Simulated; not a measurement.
Records of electronic-structure calculations. Some values are withheld and marked by numbers in brackets.

```json
{"subject": "Magnetic state of VBr3 from several starts", "lattice_ang": [[9.9427, 0.0, 0.0], [-4.9713, 8.6106, 0.0], [0.0, 0.0, 3.3635]], "atoms": [["V", 0.6667, 0.3333, 0.25], ["V", 0.3333, 0.6667, 0.75], ["Br", 0.442, 0.221, 0.75], ["Br", 0.779, 0.221, 0.75], ["Br", 0.779, 0.5581, 0.75], ["Br", 0.5581, 0.779, 0.25], ["Br", 0.221, 0.779, 0.25], ["Br", 0.221, 0.442, 0.25]], "method": "PBE with U = 3.2 eV on V d; plane-wave spin-polarised DFT, collinear, PAW, self-consistent single point; PAW set soft_1 (and 1 further level or step)", "program": "unnamed code", "settings_of_one_run": "cutoff 420 eV, 4×4×8 k-mesh, Fermi-Dirac occupations, smearing width 0.05 eV, start orbitals atoms, PAW set soft 1", "cost": "2 runs, 13 min in all on 4 threads of Arm Neoverse V1, shared host (the runs of this entry)", "notes": "The program’s warnings: stability check not made. Functional: PBE with U = 3.2 eV on V d. The cell is a computed entry of a database, at its computed volume; whether it is the phase that this substance takes at low temperature was not checked, so the results belong to this structure alone.", "results": {"lowest_state_found": "ferromagnetic (initial ferro ++)", "largest_site_moment_in_that_state": "[1]", "net_moment_a_cell_in_that_state": "4 μB", "next_state": "antiferromagnetic, 0.435 meV a magnetic atom higher"}}
```

Fill in the bracketed values.

[1] largest site moment in that state (VBr3): 1.91 μB. Of the runs that finished, the ferromagnetic state from the start «ferro ++» lies lowest, with moments up to 1.91 μB, 0.43 meV a magnetic atom below the next, an antiferromagnetic state.

[Logs and program files are shortened in this print: banners, set-up blocks, solver, clock and traceback lines can be left out without a mark of their own.]

[Logs are printed without paths, hosts, clocks, repeated set-up lines and the standing remarks that a program may print on its own settings, such as how far it seeks lower states.]

[Hosts, paths, dates, database ids (printed as entryN), source tags and the programs' standing remarks are cut or masked in the printed files.]

[Where a cell is said to come from a database of computed structures, the database is the Materials Project.]
